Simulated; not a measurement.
**Charge state +1 of H_O in MgO (Fm-3m)**

Wanted: the geometry of H_O at charge +1 in MgO (Fm-3m), and the states that it brings. We take a cell of 64 host atoms with 1 O taken out and 1 H put in.

Main program and level: unnamed code; plane-wave PAW DFT, PBEsol; relaxation and single points of a defect supercell at fixed charge in a uniform background.

### Step 1. The structure

The cell holds 64 atoms: 32 Mg, 31 O and 1 H. Its edges and angles: a = 8.429 Å, b = 8.429 Å, c = 8.429 Å, α = 90.0°, β = 90.0°, γ = 90.0°. It derives from MgO (space group Fm-3m). Nearest the centre at fractional (0.250, 0.500, 0.500): H31 at 0.00 Å, Mg12 at 2.11 Å, Mg19 at 2.11 Å, Mg25 at 2.11 Å, Mg57 at 2.11 Å, Mg28 at 2.11 Å, Mg27 at 2.11 Å, O14 at 2.98 Å. The cell carries charge +1.

As a file:

```xyz
64
Lattice="8.4288 0.0000 0.0000 0.0000 8.4288 0.0000 0.0000 0.0000 8.4288" Properties=species:S:1:pos:R:3 pbc="T T T"
Mg    0.0000    0.0000    0.0000
Mg    0.0000    2.1072    2.1072
Mg    2.1072    0.0000    2.1072
Mg    2.1072    2.1072    0.0000
O     0.0000    0.0000    2.1072
O     0.0000    2.1072    0.0000
O     2.1072    0.0000    0.0000
O     2.1072    2.1072    2.1072
Mg    0.0000    0.0000    4.2144
Mg    0.0000    2.1072    6.3216
Mg    2.1072    0.0000    6.3216
Mg    2.1072    2.1072    4.2144
O     0.0000    0.0000    6.3216
O     0.0000    2.1072    4.2144
O     2.1072    0.0000    4.2144
O     2.1072    2.1072    6.3216
Mg    0.0000    4.2144    0.0000
Mg    0.0000    6.3216    2.1072
Mg    2.1072    4.2144    2.1072
Mg    2.1072    6.3216    0.0000
O     0.0000    4.2144    2.1072
O     0.0000    6.3216    0.0000
O     2.1072    4.2144    0.0000
O     2.1072    6.3216    2.1072
Mg    0.0000    4.2144    4.2144
Mg    0.0000    6.3216    6.3216
Mg    2.1072    4.2144    6.3216
Mg    2.1072    6.3216    4.2144
O     0.0000    4.2144    6.3216
O     0.0000    6.3216    4.2144
H     2.1072    4.2144    4.2144
O     2.1072    6.3216    6.3216
Mg    4.2144    0.0000    0.0000
Mg    4.2144    2.1072    2.1072
Mg    6.3216    0.0000    2.1072
Mg    6.3216    2.1072    0.0000
O     4.2144    0.0000    2.1072
O     4.2144    2.1072    0.0000
O     6.3216    0.0000    0.0000
O     6.3216    2.1072    2.1072
Mg    4.2144    0.0000    4.2144
Mg    4.2144    2.1072    6.3216
Mg    6.3216    0.0000    6.3216
Mg    6.3216    2.1072    4.2144
O     4.2144    0.0000    6.3216
O     4.2144    2.1072    4.2144
O     6.3216    0.0000    4.2144
O     6.3216    2.1072    6.3216
Mg    4.2144    4.2144    0.0000
Mg    4.2144    6.3216    2.1072
Mg    6.3216    4.2144    2.1072
Mg    6.3216    6.3216    0.0000
O     4.2144    4.2144    2.1072
O     4.2144    6.3216    0.0000
O     6.3216    4.2144    0.0000
O     6.3216    6.3216    2.1072
Mg    4.2144    4.2144    4.2144
Mg    4.2144    6.3216    6.3216
Mg    6.3216    4.2144    6.3216
Mg    6.3216    6.3216    4.2144
O     4.2144    4.2144    6.3216
O     4.2144    6.3216    4.2144
O     6.3216    4.2144    4.2144
O     6.3216    6.3216    6.3216
```

The host's dielectric constants go in as inputs: 3.25 for the electrons alone, 10.37 with the ions, from a response run on this crystal (DFPT, PBEsol) at that run's own cell.

The cell's shortest repeat is 8.4 Å.

### Step 2. Relaxing the atoms, PBEsol

Random displacements of about 0.05 Å break the site symmetry at the start, so that the relaxation can reach a distorted minimum if there is one. Forces are taken at the zone centre alone. The cell holds 1 electron fewer than the neutral one, with a uniform background that keeps it neutral on the whole.

File qp1.relax_smeared/input.yaml:

```yaml
crystal:
  lattice:
    - [4.2144038, 0.0, 0.0]
    - [0.0, 4.2144038, 0.0]
    - [0.0, 0.0, 4.2144038]
  atoms:
    - { symbol: Mg, position: [0.0, 0.0, 0.0] }
    - { symbol: Mg, position: [0.0, 0.5, 0.5] }
    - { symbol: Mg, position: [0.5, 0.0, 0.5] }
    - { symbol: Mg, position: [0.5, 0.5, 0.0] }
    - { symbol: O, position: [0.0, 0.0, 0.5] }
    - { symbol: O, position: [0.0, 0.5, 0.0] }
    - { symbol: O, position: [0.5, 0.0, 0.0] }
    - { symbol: O, position: [0.5, 0.5, 0.5] }
  supercell: [2, 2, 2]
  defects: [{ substitution: { at: 30, symbol: H } }]
total_charge: 1
basis:
  ecutwfc: 420
  xc_grid: 2
hamiltonian:
  xc: pbesol
kpoints:
  mp_grid: { grid: [1, 1, 1] }
scf:
  occupations: { method: fermi_dirac, width: 0.01 }
  max_iter: 100
output:
  forces: true
  charged_corrections: { epsilon: 3.25, static_epsilon: 10.37 }
relax:
  f_tol: 0.01
  max_steps: 80
  random_displacement: { amplitude: 0.05, seed: 7 }
checkpoint:
  write: "../qp1.relax_smeared.run"
  compress: false
  write_wavefunctions: true
  write_every: 100000
```

On the command line:

```
$ dft run input.yaml --threads 4 --pin off --max-ram 7536MiB --backend cpu --events-out ev --progress --plain --runs-dir out
```

Numbers of over 12 decimals in the logs are rounded to 6 here.

Log:

```text
[... repeated set-up lines and file paths are left out, and long positions are rounded to six places ...]
Engine: dft, x86_64-unknown-linux-gnu
Pseudopotentials: kind: paw
Pseudopotential: Mg, paw, valence charge 10, recommended cutoff 420 eV (normal), Mg.paw
Pseudopotential: O, paw, valence charge 6, recommended cutoff 420 eV (normal), O.paw
Pseudopotential: H, paw, valence charge 1, recommended cutoff 420 eV (normal), H.paw
Functional definition: PBEsol
  exchange = pbesol_x
  correlation = pbesol_c
Crystal: 64 atoms, lattice volume = 598.823 Å³
Basis set: ecut = 420 eV, 11753 PW (Γ), exchange–correlation on 120×120×120 points (8 copies of the dense FFT grid, shifted against one another)
Bands: 317, of which v1, the nominal top of the filled ones, is band 253 counted from 1 (252 counted from 0)
Symmetry: 1 space group operations
k-points: 1
Non-local potential: Mg, projectors of the file, l = 0: 3, l = 1: 2, l = 2: 1
Non-local potential: O, projectors of the file, l = 0: 2, l = 1: 2, l = 2: 1
Non-local potential: H, projectors of the file, l = 0: 2, l = 1: 1
PAW form: soft (Blöchl's): semilocal exchange-correlation on the pseudo side does not see the compensation charge
PAW frozen core: Mg, regenerated for the run's functional, and the local potential with it (the file was generated under x = pbe(κ = 0.804, μ = 0.219515), c = pbe(β = 0.066725))
PAW frozen core: O, regenerated for the run's functional, and the local potential with it (the file was generated under x = pbe(κ = 0.804, μ = 0.219515), c = pbe(β = 0.066725))
PAW one-centre angular grid: Mg, 110 points (default); XC on 64 Gauss nodes
PAW one-centre angular grid: O, 110 points (default); XC on 64 Gauss nodes
PAW one-centre angular grid: H, 110 points (default); XC on 64 Gauss nodes
Initial density: superposition of atomic densities (neutral atoms scaled as one to the charged cell's electrons: chi_scale 0, normalization atom), corrected by the library's trained network
Initial wavefunctions: pseudopotential atomic-orbital guess
Functional: x = pbesol(κ = 0.804, μ = 0.123457), c = pbesol(β = 0.046)
SCF iter   1: F=—  HF=-78689.066380 eV  |F-HF|=—  |Δ(HF+E_count)|=         —  Δρ=1.16e-2  dr2=8.59e-1  ethr=1.77e-3  ⟨swp⟩=5.0  Hψ=1260  notcnv=0  defer=33
preconditioner: auto → Resta (q_TF=auto, 2.653 Å⁻¹)  ε∞=3.4  [insulator: Δε(μ)=4.666 eV  Ē_g=15.410 eV  σ=0.010 eV  W_gap=1.00  n_scr=178 (ndim 8)  ℏωp=24.0 eV  f_vac=0.000  D(μ)=0.00/eV (n_scr^D=0)  ε∞_Penn≈3.4]
SCF iter   2: F=—  HF=-78688.842609 eV  |F-HF|=—  |Δ(HF+E_count)|=   2.24e-1  Δρ=4.22e-3  dr2=1.85e-1  ethr=1.70e-4  ⟨swp⟩=2.0  Hψ=369  notcnv=0  defer=60
SCF iter   3: F=—  HF=-78688.782390 eV  |F-HF|=—  |Δ(HF+E_count)|=   6.02e-2  Δρ=1.14e-3  dr2=1.44e-2  ethr=3.65e-5  ⟨swp⟩=3.0  Hψ=388  notcnv=0  defer=60
SCF iter   4: F=—  HF=-78688.777170 eV  |F-HF|=—  |Δ(HF+E_count)|=   5.22e-3  Δρ=3.60e-4  dr2=5.27e-4  ethr=2.84e-6  ⟨swp⟩=2.0  Hψ=590  notcnv=0  defer=60
SCF iter   5: F=—  HF=-78688.771431 eV  |F-HF|=—  |Δ(HF+E_count)|=   5.74e-3  Δρ=1.30e-4  dr2=7.54e-5  ethr=1.04e-7  ⟨swp⟩=2.0  Hψ=382  notcnv=0  defer=60
SCF iter   6: F=—  HF=-78688.771412 eV  |F-HF|=—  |Δ(HF+E_count)|=   1.85e-5  Δρ=3.90e-5  dr2=7.24e-6  ethr=1.49e-8  ⟨swp⟩=2.0  Hψ=381  notcnv=0  defer=60
SCF iter   7: F=-78688.771410 eV  HF=-78688.771410 eV  |F-HF|=1.91e-7  |Δ(HF+E_count)|=   1.98e-6  Δρ=7.51e-6  dr2=2.59e-7  ethr=4.94e-10  ⟨swp⟩=4.0  Hψ=942  notcnv=0
SCF 1 converged in 7 iterations: F = -78688.771410 eV  dr2 = 2.59e-7
  greatest PAW one-centre occupation: 1.000 electrons in one spin orbital (limit 2), on the Mg atom at site 42 (counted from 0), in its partial waves of l = 0
relax step   1: F+E_penalty+E_count = -78688.77141023 eV  Δ(F+E_penalty+E_count) = +0.000e0 eV  max|allowed force component| = 2.008e0 eV/Å  Δτ_max = 0.0000 Å  (7 SCF iters, dr2 threshold 2.50e-6 eV, accepted)
[... the SCF cycles and remarks between the steps are left out from here to the last step ...]
relax step   2: F+E_penalty+E_count = -78689.91029254 eV  Δ(F+E_penalty+E_count) = -1.139e0 eV  max|allowed force component| = 6.152e-1 eV/Å  Δτ_max = 0.1042 Å  (6 SCF iters, dr2 threshold 1.00e-4 eV, accepted)
relax step   3: F+E_penalty+E_count = -78690.30229937 eV  Δ(F+E_penalty+E_count) = -3.920e-1 eV  max|allowed force component| = 4.395e-2 eV/Å  Δτ_max = 0.0513 Å  (5 SCF iters, dr2 threshold 2.37e-5 eV, accepted)
relax step   4: F+E_penalty+E_count = -78690.30327973 eV  Δ(F+E_penalty+E_count) = -9.804e-4 eV  max|allowed force component| = 3.321e-3 eV/Å  Δτ_max = 0.0045 Å  (6 SCF iters, dr2 threshold 1.21e-7 eV, accepted)
iter 1 solved again at ethr=8.06e-11 eV; its pass at ethr=3.10e-3 eV (dr2=4.08e-7 eV) is discarded
SCF iter   1: F=—  HF=-78690.311431 eV  |F-HF|=—  |Δ(HF+E_count)|=         —  Δρ=1.56e-5  dr2=3.72e-7  ethr=8.06e-11  ⟨swp⟩=2.0  Hψ=1127  notcnv=0  defer=60
SCF iter   2: F=—  HF=-78690.303280 eV  |F-HF|=—  |Δ(HF+E_count)|=   8.15e-3  Δρ=6.47e-6  dr2=7.11e-8  ethr=1.98e-11  ⟨swp⟩=3.0  Hψ=1305  notcnv=0
SCF iter   3: F=-78690.303280 eV  HF=-78690.303280 eV  |F-HF|=1.33e-8  |Δ(HF+E_count)|=   7.38e-9  Δρ=3.98e-6  dr2=2.46e-8  ethr=1.40e-11  ⟨swp⟩=2.0  Hψ=953  notcnv=0
SCF 5 converged in 3 iterations: F = -78690.303280 eV  dr2 = 2.46e-8
relax step   5: F+E_penalty+E_count = -78690.30327972 eV  Δ(F+E_penalty+E_count) = +2.241e-9 eV  max|allowed force component| = 3.348e-3 eV/Å  Δτ_max = 0.0000 Å  (3 SCF iters, accepted)
NSCF: frozen V_eff on 1 k-points
the band table was solved once a step of the walk had ended and its energy, with any forces and stress, was formed, with the checks that follow a solve (1120 applications of the Hamiltonian). They found nothing against the state; [...]
SCF converged after 3 iterations
Free energy (F): -78690.303280 eV
Harris-Foulkes:  -78690.303280 eV  (|F-HF|=1.33e-8)
Internal energy: -78690.303280 eV  (E = F + TS)
E sigma→0 (E₀):  -78690.303280 eV
Fermi energy:    10.316598 eV
--- Per-component energies (eV) ---
  E_band       = -9406.234305
  E_kinetic    = 7982.862710
  E_local      = -51586.771992  (includes V_loc(G=0)·N_el)
  E_nonlocal   = 4551.586595
  E_hartree    = 17880.673294
  E_xc         = -3250.394430
  E_vxc        = -4188.391392  (∫ρ·V_xc dr)
  E_paw        = -13707.231559  (= ΣΔE_a)
  E_vpaw       = -1926.964186  (= ΣTr[D̂ρ^β])
  E_aug_tail   = 0.076704  (compensation charges beyond the density's cutoff)
  E_ewald      = -40564.082119
  E_core_change = 2.977518  (= ΣΔE_core)
  E_smearing   = -0.000000  (= −TS)
  E_closure    = -0.000000  (closes the sum)
  E_deformation_potential = 18.207899  (in the stress; not in F)
  Σ components = -78690.303280   (vs F -78690.303280, Δ=0.00e0)
--- Forces (eV/Å), atoms counted from 1 ---
  atom   1  Mg     0.00000699    -0.00006890     0.00071392
  atom   2  Mg    -0.00082396    -0.00033960    -0.00085542
  [... 9 atoms left out ...]
  atom  12  Mg    -0.00039017     0.00240978     0.00012477
  [... 1 atom left out ...]
  atom  14  O      0.00077611     0.00076418     0.00010006
  [... 4 atoms left out ...]
  atom  19  Mg     0.00111092     0.00002955     0.00290027
  [... 4 atoms left out ...]
  atom  24  O     -0.00037478    -0.00083783     0.00059851
  atom  25  Mg     0.00334859    -0.00007374     0.00027167
  [... 1 atom left out ...]
  atom  27  Mg     0.00053623     0.00024145    -0.00292053
  atom  28  Mg    -0.00034418    -0.00307955    -0.00004264
  [... 1 atom left out ...]
  atom  30  O      0.00089251    -0.00106641    -0.00013823
  atom  31  H     -0.00033602     0.00019499    -0.00004915
  [... 25 atoms left out ...]
  atom  57  Mg    -0.00261503     0.00000573    -0.00015320
  [... 7 atoms left out ...]
  max |Σ_I F_I| component: 2.83e-5 eV/Å
--- Charged-cell corrections in eV (Makov–Payne, q = +1.000 e, ε = 10.370) ---
  F (periodic)     = -78690.303280  (uncorrected; the corrections below are reported, never added to it)
  E_corr1          = +0.233712  (monopole, q²α_M/2εL)
  F Makov-Payne    = -78690.069567  (F + E_corr1; no measured alignment; for a localised charge, not one spread in a band: unchecked)
  no potential alignment in this run, which stands beside a crystal: run the host's input off dft write-host-input, and read the two finished runs by dft place-levels (neither reads a slab, a wire or a sheet, whose cell leaves a vacuum)
--- Band table (eV) ---
  k-point 0: bands = ["-64.1248", "-64.1231", "-64.1231", "-64.1231", [... 309 left out ...] "19.9388", "19.9388", "19.9389", "20.0478"]
--- Relaxed structure (5 steps of the walk, 5 accepted, 0 SCFs on fresh bases) ---
  F+E_penalty+E_count = -78690.30327972 eV   max|allowed force component| = 3.348e-3 eV/Å
  atoms:
    - { symbol: Mg, position: [-0.000126, -0.000640, -0.000109] }
    - { symbol: Mg, position: [0.000432, 0.249284, 0.249833] }
    [... 9 atoms left out ...]
    - { symbol: Mg, position: [0.250508, 0.238673, 0.499900] }
    [... 1 atom left out ...]
    - { symbol: O, position: [0.003362, 0.252221, 0.499898] }
    [... 4 atoms left out ...]
    - { symbol: Mg, position: [0.250486, 0.499359, 0.239205] }
    [... 4 atoms left out ...]
    - { symbol: O, position: [0.250503, 0.746502, 0.252766] }
    - { symbol: Mg, position: [-0.010202, 0.499362, 0.499897] }
    [... 1 atom left out ...]
    - { symbol: Mg, position: [0.250494, 0.499357, 0.760599] }
    - { symbol: Mg, position: [0.250507, 0.760061, 0.499905] }
    [... 1 atom left out ...]
    - { symbol: O, position: [0.003358, 0.746507, 0.499901] }
    - { symbol: H, position: [0.250517, 0.499351, 0.499904] }
    [... 25 atoms left out ...]
    - { symbol: Mg, position: [0.511194, 0.499359, 0.499906] }
    [... 7 atoms left out ...]
```

It took 13 s on 4 threads of Intel Xeon 6975P-C (Granite Rapids), shared host; peak memory 1 GiB.

The steps of the relaxation:

```
step  energy less that of the first step (eV)  largest force component (eV/Å)
   1                                   0.0000                          2.0083
   2                                  -1.1389                          0.6152
   3                                  -1.5309                          0.0440
   4                                  -1.5319                          0.0033
   5                                  -1.5319                          0.0033
```

The atoms that moved most (Å, from the sites as typed, ahead of the random displacement, the mean shift of all atoms taken out):

```
atom      dx      dy      dz  length
Mg25  -0.090   0.000   0.000   0.090
Mg28   0.000   0.090   0.000   0.090
Mg27   0.000   0.000   0.090   0.090
Mg19   0.000   0.000  -0.090   0.090
Mg57   0.090   0.000   0.000   0.090
Mg12   0.000  -0.090   0.000   0.090
 O24   0.000  -0.024   0.024   0.034
 O14   0.024   0.024   0.000   0.034
```

The largest force component ends at 0.0033 eV/Å, within the tolerance of 0.01 eV/Å. The energy fell by 1.53 eV, counted from the randomly displaced start.

Neighbours of H31 at the end:

```
atom  distance (Å)
Mg57         2.197
Mg12         2.197
Mg27         2.197
Mg19         2.197
Mg28         2.197
Mg25         2.198
 O46         2.946
 O61         2.946
 O53         2.946
 O16         2.946
 O14         2.946
 O62         2.946
  O8         2.946
 O24         2.946
 O29         2.946
 O32         2.946
```

[end of part 1 of 2]

[Logs are printed without paths, hosts, clocks, repeated set-up lines and the standing remarks that a program may print on its own settings, such as how far it seeks lower states.]

[Hosts, paths, dates, database ids (printed as entryN), source tags and the programs' standing remarks are cut or masked in the printed files.]

[A defect's name tells the site on which it was built; relaxed atoms can leave that site.]

[For some hosts the program warned that the k-mesh of the response run may be too coarse for force constants and the static dielectric constant; such warnings are not shown here.]
